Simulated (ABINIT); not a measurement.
## PtSe2 (P-3m1): bands and cutoff in G0W0 with ABINIT

Aim: raise bands and screening cutoff together for PtSe2 (P-3m1) and follow gap and time.

Method: LDA and many-body steps on it, plane waves, in ABINIT 10.8.3.

### 1. The starting structure

It takes space group P-3m1 (No. 164, trigonal). Conventional cell: a = 3.717 Å, b = 3.717 Å, c = 5.820 Å, α = 90.00°, β = 90.00°, γ = 120.00°. Pt has 6 Se at 2.52 Å nearest. Se has 3 Pt at 2.52 Å nearest. Farther neighbours and most contacts between anions are not listed.

The cell and positions are those that the Materials Project relaxed with its own functionals (PBE, PBE+U or r2SCAN), kept fixed. Spin-orbit coupling is left out unless a step names it.

### 2. Empty states on the mesh, 3×3×2 mesh, 603 bands

This step: ABINIT 10.8.3; DFT, LDA, plane waves, norm-conserving pseudopotentials.

The sums over transitions need many empty states on a uniform mesh; this step solves for them.

Input file run.abi:

```
acell 3*1.0 Angstrom
rprim 
  3.717306547987 0.000000000003 0.000000000000
  -1.858653273996 3.219281904210 0.000000000000
  0.000000000000 0.000000000000 5.820074020000
ntypat 2
znucl 78 34
natom 3
typat 1 2 2
xred 
  0.000000000000 0.000000000000 0.000000000000
  0.666666666667 0.333333333333 0.774611840000
  0.333333333333 0.666666666667 0.225388160000
pp_dirpath "pseudos"
pseudos "Pt.upf, Se.upf"
ecut 48
ngkpt 3 3 2
nshiftk 1
shiftk 0 0 0
kptopt 1
chksymbreak 0
iscf -2
irdden 1
istwfk *1
nband 603
nbdbuf 54
tolwfr 1e-09
nstep 60
prtvol 0
indata_prefix "in"
outdata_prefix "out"
tmpdata_prefix "tmp"
```

On the command line:

```bash
> OMP_NUM_THREADS=1 mpirun -n 4 abinit run.abi > log
```

Numbers of over 12 decimals in the logs are rounded to 6 here.

The program printed:

```text
.Version 10.8.3 of ABINIT. v10.8.2 released Aug 2026.

 Symmetries : space group P-3 m 1 (#164); Bravais hP (primitive hexag.)
[... echo of the input left out ...]
== DATASET  1 ==================================================================
-   mpi_nproc: 4, omp_nthreads: 1 (-1 if OMP is not activated)

--- !DatasetInfo
iteration_state: {dtset: 1, }
dimensions: {natom: 3, nkpt: 6, mband: 603, nsppol: 1, nspinor: 1, nspden: 1, mpw: 7482, }
cutoff_energies: {ecut:  48.0, pawecutdg:  -1.0, }
[...]
8.21686    8.21687    8.22248    8.22249    8.23152    8.24355    8.24360    8.26870
   8.32736    8.32797    8.34941    8.35166    8.36136    8.36368    8.36560    8.37018
   8.37918    8.40913    8.41880
 prteigrs : prtvol=0 or 1, do not print more k-points.

== END DATASET(S) ==============================================================
================================================================================

 -outvars: echo values of variables after computation  --------
            nband         603
             nkpt           6
          spgroup         164
 [... the other variables as echoed above ...]

 Calculation completed.
```

The job ended after 16 min (4 MPI ranks of Arm Neoverse V1, shared host; peak memory 0.78 GiB; 66 min of CPU time).

This step gave:

```yaml
gap: 0.6754 eV
k_of_the_valence_top: 0, 0, 0
k_of_the_conduction_bottom: 0.3333, 0.3333, 0
least_direct_gap: 2.032 eV
k_points_computed: 6
lowest_point_of_the_top_converged_band_above_the_valence_top: 206.4528 eV
```

On this mesh the gap is 0.675 eV.

The density comes from a self-consistent run that is not shown.

### 3. Screening, 3×3×2 mesh, 135 bands, screening to 93.3 eV

The RPA dielectric matrix is built and inverted for each q.

This step: RPA screening on LDA, plane waves, norm-conserving pseudopotentials.

Edit run.abi of step 2 so:

```diff
@@ -21,10 +21,11 @@
 chksymbreak 0
-iscf -2
-irdden 1
 istwfk *1
-nband 603
-nbdbuf 54
-tolwfr 1e-09
-nstep 60
-prtvol 0
+occopt 1
+irdwfk 1
+optdriver 3
+nband 135
+ecuteps 3.43
+inclvkb 2
+awtr 1
+symchi 1
 indata_prefix "in"
```

The program printed:

```text
.Version 10.8.3 of ABINIT. v10.8.2 released Aug 2026.

 Symmetries : space group P-3 m 1 (#164); Bravais hP (primitive hexag.)
[... echo of the input left out ...]
== DATASET  1 ==================================================================
-   mpi_nproc: 4, omp_nthreads: 1 (-1 if OMP is not activated)

--- !DatasetInfo
iteration_state: {dtset: 1, }
dimensions: {natom: 3, nkpt: 6, mband: 135, nsppol: 1, nspinor: 1, nspden: 1, mpw: 7482, }
cutoff_energies: {ecut:  48.0, pawecutdg:  -1.0, }
electrons: {nelect:   6.60000000E+01, charge:   0.00000000E+00, occopt:   1.00000000E+00, tsmear:   1.00000000E-02, }

 SCREENING: Calculation of the susceptibility and dielectric matrices

 Based on a program developped by R.W. Godby, V. Olevano, G. Onida, and L. Reining.
 Incorporated in ABINIT by V. Olevano, G.-M. Rignanese, and M. Torrent.
.Using double precision arithmetic ; gwpc =  8

[... cell and pseudopotentials left out ...]
--------------------------------------------------------------------------------

 ==== K-mesh for the wavefunctions ====
 Number of points in the irreducible wedge :     6
[... list of points left out ...]
 Together with 12 symmetry operations and time-reversal symmetry
 yields    18 points in the full Brillouin Zone.

 ==== Q-mesh for the screening function ====
 Number of points in the irreducible wedge :     6
[... list of points left out ...]
 Together with 12 symmetry operations and time-reversal symmetry
 yields    18 points in the full Brillouin Zone.

 setmesh: FFT mesh size selected  =    24x   24x   45
          total number of points  =        25920

 vcoul_init : cutoff-mode = AUXILIARY_FUNCTION
 q-points for optical limit:   1
     1)      0.000010    0.000020    0.000030

- screening: taking advantage of time-reversal symmetry
- Maximum band index for partially occupied states nbvw = 33
- Remaining bands to be divided among processors   nbcw = 102
- Number of bands treated by each node ~25

 Number of electrons calculated from density =   66.0000; Expected =   66.0000
 average of density, n =  0.140421
 r_s =    1.1935
 omega_plasma =   36.1469 [eV]

 calculating chi0 at frequencies [eV] :
  1    0.000000E+00    0.000000E+00
  2    0.000000E+00    3.614692E+01

--------------------------------------------------------------------------------
  q-point number  1        q = ( 0.000000, 0.000000, 0.000000) [r.l.u.]
--------------------------------------------------------------------------------
[... chi0 elements left out ...]
 For q-point:  0.000010 0.000020 0.000030
  dielectric constant =  11.6461
  dielectric constant without local fields =  14.3266

  Average fulfillment of the sum rule on Im[epsilon] for q-point    1 :     43.49  [%]
[... wings left out ...]
  q-point number  2        q = ( 0.333333, 0.000000, 0.000000) [r.l.u.]
--------------------------------------------------------------------------------
[... chi0 elements left out ...]
  Average fulfillment of the sum rule on Im[epsilon] for q-point    2 :     46.72  [%]

 [... 4 further q-points ...]
```

Run time: 49 s. Hardware: 4 MPI ranks; peak memory 1.1 GiB.

This step gave:

```yaml
eps_infinity_with_local_fields_on_this_mesh_along_the_program_s_q_direction: 11.65
the_same_without_local_fields: 14.33
plasma_frequency: 36.15 eV
plane_waves_in_the_screening_matrix: 135
```

Local fields lower ε∞ by 19 %. On a Γ-centred mesh this coarse the value itself is usually too large, while a short band sum pulls it down.

### 4. 135 bands, 93.3 eV

The self-energy is evaluated for the states that the input lists, and the levels follow from it, in one-shot runs by the linearised quasiparticle equation.

This step: G0W0 on LDA, plane waves, norm-conserving pseudopotentials.

Edit run.abi of step 3 so:

```diff
@@ -24,8 +24,21 @@
 irdwfk 1
-optdriver 3
+optdriver 4
 nband 135
+gwcalctyp 0
+ecutsigx 48
+symsigma 1
+nkptgw 4
+kptgw 
+  0.0000000000 0.0000000000 0.0000000000
+  0.3333333333 0.3333333333 0.0000000000
+  0.3333333333 0.0000000000 0.5000000000
+  0.0000000000 0.0000000000 0.5000000000
+bdgw 
+  31 35
+  32 35
+  32 35
+  32 35
 ecuteps 3.43
-inclvkb 2
-awtr 1
-symchi 1
+irdscr 1
+ppmodel 1
 indata_prefix "in"
```

The program printed:

```text
.Version 10.8.3 of ABINIT. v10.8.2 released Aug 2026.

 Symmetries : space group P-3 m 1 (#164); Bravais hP (primitive hexag.)
[... echo of the input left out ...]
== DATASET  1 ==================================================================
-   mpi_nproc: 4, omp_nthreads: 1 (-1 if OMP is not activated)

--- !DatasetInfo
iteration_state: {dtset: 1, }
dimensions: {natom: 3, nkpt: 6, mband: 135, nsppol: 1, nspinor: 1, nspden: 1, mpw: 7482, }
cutoff_energies: {ecut:  48.0, pawecutdg:  -1.0, }
electrons: {nelect:   6.60000000E+01, charge:   0.00000000E+00, occopt:   1.00000000E+00, tsmear:   1.00000000E-02, }

 SIGMA: Calculation of the GW corrections

 Based on a program developped by R.W. Godby, V. Olevano, G. Onida, and L. Reining.
 Incorporated in ABINIT by V. Olevano, G.-M. Rignanese, and M. Torrent.
.Using double precision arithmetic ; gwpc =  8

[... cell and pseudopotentials left out ...]
--------------------------------------------------------------------------------

 ==== K-mesh for the wavefunctions ====
 Number of points in the irreducible wedge :     6
[... list of points left out ...]
 Together with 12 symmetry operations and time-reversal symmetry
 yields    18 points in the full Brillouin Zone.

 ==== Q-mesh for screening function ====
 Number of points in the irreducible wedge :     6
[... list of points left out ...]
 Together with 12 symmetry operations and time-reversal symmetry
 yields    18 points in the full Brillouin Zone.

 vcoul_init : cutoff-mode = AUXILIARY_FUNCTION
 q-points for optical limit:   1
     1)      0.000010    0.000020    0.000030
 setmesh: FFT mesh size selected  =    40x   40x   72
          total number of points  =       115200

 Number of electrons calculated from density =   66.0000; Expected =   66.0000
 average of density, n =  0.140421
 r_s =    1.1935
 omega_plasma =   36.1469 [eV]

 === KS Band Gaps ===
  >>>> For spin  1
   Minimum direct gap =   2.0315 [eV], located at k-point      :   0.3333  0.0000  0.5000
   Fundamental gap    =   0.6755 [eV], Top of valence bands at :   0.0000  0.0000  0.0000
                                       Bottom of conduction at :   0.3333  0.3333  0.0000
 SIGMA fundamental parameters:
 PLASMON POLE MODEL  1
 number of plane-waves for SigmaX                 7415
 number of plane-waves for SigmaC and W            135
 number of plane-waves for wavefunctions          7415
 number of bands                                   135
 number of independent spin polarizations            1
 number of spinorial components                      1
 number of k-points in IBZ                           6
 number of q-points in IBZ                           6
 number of symmetry operations                      12
 number of k-points in BZ                           18
 number of q-points in BZ                           18
 number of frequencies for dSigma/dE                 9
 frequency step for dSigma/dE [eV]                0.25
 number of omega for Sigma on real axis              0
 max omega for Sigma on real axis  [eV]           0.00
 zcut for avoiding poles [eV]                     0.10

 EPSILON^-1 parameters (SCR file):
 dimension of the eps^-1 matrix on file            135
 dimension of the eps^-1 matrix used               135
 number of plane-waves for wavefunctions          7415
 number of bands                                   135
 number of q-points in IBZ                           6
 number of frequencies                               2
 number of real frequencies                          1
 number of imag frequencies                          1

 matrix elements of self-energy operator (all in [eV])

 Perturbative Calculation

--- !SelfEnergy_ee
iteration_state: {dtset: 1, }
kpoint     : [   0.000,    0.000,    0.000, ]
spin       : 1
KS_gap     :    2.254
QP_gap     :    2.975
Delta_QP_KS:    0.721
data: !SigmaeeData |
     Band     E0 <VxcDFT>   SigX SigC(E0)      Z dSigC/dE  Sig(E)    E-E0       E
       31   6.056 -15.562 -16.717   1.442   0.801  -0.248 -15.333   0.230   6.285
       32   6.056 -15.562 -16.717   1.442   0.801  -0.248 -15.333   0.230   6.285
       33   6.583 -15.204 -15.696   0.896   0.800  -0.250 -14.881   0.322   6.905
       34   8.837 -17.836 -13.958  -2.573   0.800  -0.251 -16.793   1.044   9.880
       35   8.837 -17.836 -13.958  -2.573   0.800  -0.251 -16.793   1.044   9.880

--- !SelfEnergy_ee
iteration_state: {dtset: 1, }
kpoint     : [   0.333,    0.333,    0.000, ]
spin       : 1
KS_gap     :    2.040
QP_gap     :    2.693
Delta_QP_KS:    0.653
data: !SigmaeeData |
     Band     E0 <VxcDFT>   SigX SigC(E0)      Z dSigC/dE  Sig(E)    E-E0       E
       32   5.219 -18.236 -21.218   3.270   0.793  -0.262 -18.008   0.228   5.446
[...]
--- !SelfEnergy_ee
iteration_state: {dtset: 1, }
kpoint     : [   0.333,    0.000,    0.500, ]
spin       : 1
KS_gap     :    2.032
QP_gap     :    2.742
Delta_QP_KS:    0.710
data: !SigmaeeData |
     Band     E0 <VxcDFT>   SigX SigC(E0)      Z dSigC/dE  Sig(E)    E-E0       E
[...]
--- !SelfEnergy_ee
iteration_state: {dtset: 1, }
kpoint     : [   0.000,    0.000,    0.500, ]
spin       : 1
KS_gap     :    3.166
QP_gap     :    4.047
Delta_QP_KS:    0.881
data: !SigmaeeData |
     Band     E0 <VxcDFT>   SigX SigC(E0)      Z dSigC/dE  Sig(E)    E-E0       E
[...]
33   5.933 -15.426 -16.601   1.440   0.801  -0.249 -15.214   0.212   6.145
       34   9.099 -18.291 -14.257  -2.663   0.798  -0.254 -17.198   1.093  10.192
       35   9.099 -18.291 -14.257  -2.663   0.798  -0.254 -17.198   1.093  10.192

== END DATASET(S) ==============================================================
================================================================================

 -outvars: echo values of variables after computation  --------
           etotal      0.0000000000E+00
            nband         135
             nkpt           6
          spgroup         164
 [... the other variables as echoed above ...]

 Calculation completed.
```

Run time: 11 s. Hardware: 4 MPI ranks; peak memory 0.92 GiB; 43 s of CPU time.

This step gave:

```
G0W0 gap on the mesh                         : 1.235 eV
starting gap on the mesh                     : 0.6754 eV
k of the valence top                         : 0, 0, 0
k of the conduction bottom                   : 0.3333, 0.3333, 0
Z at the valence top                         : 0.8
Z at the conduction bottom                   : 0.804
least direct G0W0 gap on the computed points : 2.694 eV
```

The gap on the mesh goes from 0.68 eV to 1.24 eV, a correction of +0.56 eV.

### 5. Screening, 3×3×2 mesh, 188 bands, screening to 123.5 eV

This step: RPA screening on LDA, plane waves, norm-conserving pseudopotentials.

Edit run.abi of step 4 so:

```diff
@@ -24,21 +24,8 @@
 irdwfk 1
-optdriver 4
-nband 135
-gwcalctyp 0
-ecutsigx 48
-symsigma 1
-nkptgw 4
-kptgw 
-  0.0000000000 0.0000000000 0.0000000000
-  0.3333333333 0.3333333333 0.0000000000
-  0.3333333333 0.0000000000 0.5000000000
-  0.0000000000 0.0000000000 0.5000000000
-bdgw 
-  31 35
-  32 35
-  32 35
-  32 35
-ecuteps 3.43
-irdscr 1
-ppmodel 1
+optdriver 3
+nband 188
+ecuteps 4.54
+inclvkb 2
+awtr 1
+symchi 1
 indata_prefix "in"
```

The program printed:

```text
.Version 10.8.3 of ABINIT. v10.8.2 released Aug 2026.

 Symmetries : space group P-3 m 1 (#164); Bravais hP (primitive hexag.)
[... echo of the input left out ...]
== DATASET  1 ==================================================================
-   mpi_nproc: 4, omp_nthreads: 1 (-1 if OMP is not activated)

--- !DatasetInfo
iteration_state: {dtset: 1, }
dimensions: {natom: 3, nkpt: 6, mband: 188, nsppol: 1, nspinor: 1, nspden: 1, mpw: 7482, }
cutoff_energies: {ecut:  48.0, pawecutdg:  -1.0, }
electrons: {nelect:   6.60000000E+01, charge:   0.00000000E+00, occopt:   1.00000000E+00, tsmear:   1.00000000E-02, }

 SCREENING: Calculation of the susceptibility and dielectric matrices

 Based on a program developped by R.W. Godby, V. Olevano, G. Onida, and L. Reining.
 Incorporated in ABINIT by V. Olevano, G.-M. Rignanese, and M. Torrent.
.Using double precision arithmetic ; gwpc =  8

[... cell and pseudopotentials left out ...]
--------------------------------------------------------------------------------

 ==== K-mesh for the wavefunctions ====
 Number of points in the irreducible wedge :     6
[... list of points left out ...]
 Together with 12 symmetry operations and time-reversal symmetry
 yields    18 points in the full Brillouin Zone.

 ==== Q-mesh for the screening function ====
 Number of points in the irreducible wedge :     6
[... list of points left out ...]
 Together with 12 symmetry operations and time-reversal symmetry
 yields    18 points in the full Brillouin Zone.

 setmesh: FFT mesh size selected  =    25x   25x   45
          total number of points  =        28125

 vcoul_init : cutoff-mode = AUXILIARY_FUNCTION
 q-points for optical limit:   1
     1)      0.000010    0.000020    0.000030

- screening: taking advantage of time-reversal symmetry
- Maximum band index for partially occupied states nbvw = 33
- Remaining bands to be divided among processors   nbcw = 155
- Number of bands treated by each node ~38

 Number of electrons calculated from density =   66.0000; Expected =   66.0000
 average of density, n =  0.140421
 r_s =    1.1935
 omega_plasma =   36.1469 [eV]

 calculating chi0 at frequencies [eV] :
  1    0.000000E+00    0.000000E+00
  2    0.000000E+00    3.614692E+01

--------------------------------------------------------------------------------
  q-point number  1        q = ( 0.000000, 0.000000, 0.000000) [r.l.u.]
--------------------------------------------------------------------------------
[... chi0 elements left out ...]
 For q-point:  0.000010 0.000020 0.000030
  dielectric constant =  11.6168
  dielectric constant without local fields =  14.3336

  Average fulfillment of the sum rule on Im[epsilon] for q-point    1 :     51.03  [%]
[... wings left out ...]
  q-point number  2        q = ( 0.333333, 0.000000, 0.000000) [r.l.u.]
--------------------------------------------------------------------------------
[... chi0 elements left out ...]
  Average fulfillment of the sum rule on Im[epsilon] for q-point    2 :     53.99  [%]

 [... 4 further q-points ...]
```

Elapsed: 78 s, on 4 MPI ranks; peak memory 1.4 GiB; 5.2 min of CPU time.

This step gave:

```
ε∞ with local fields, on this mesh, along the program's q direction : 11.62
the same without local fields                                       : 14.33
plasma frequency                                                    : 36.15 eV
plane waves in the screening matrix                                 : 221
```

(Continued in part 2 of 2.)

[Paths, hosts, dates, memory and timing lines, banners, echoed tables and standing remarks are left out of the program output.]

[Logs are printed without paths, hosts, clocks, repeated set-up lines and the standing remarks that a program may print on its own settings, such as how far it seeks lower states.]

[Runs of the session that timed out or met a known fault of the program may be left out.]

[Hosts, paths, dates, database ids (printed as entryN), source tags and the programs' standing remarks are cut or masked in the printed files.]

[G0W0 gaps are taken among the corrected bands and points alone; a level outside them can change the order at an edge.]

[Where the unnamed code stands beside ABINIT at settings called matched, ABINIT's density can come from a denser mesh and the files from another edition; pairs whose starting gaps differed by over 0.03 eV were left out, so agreement reads better than it is.]
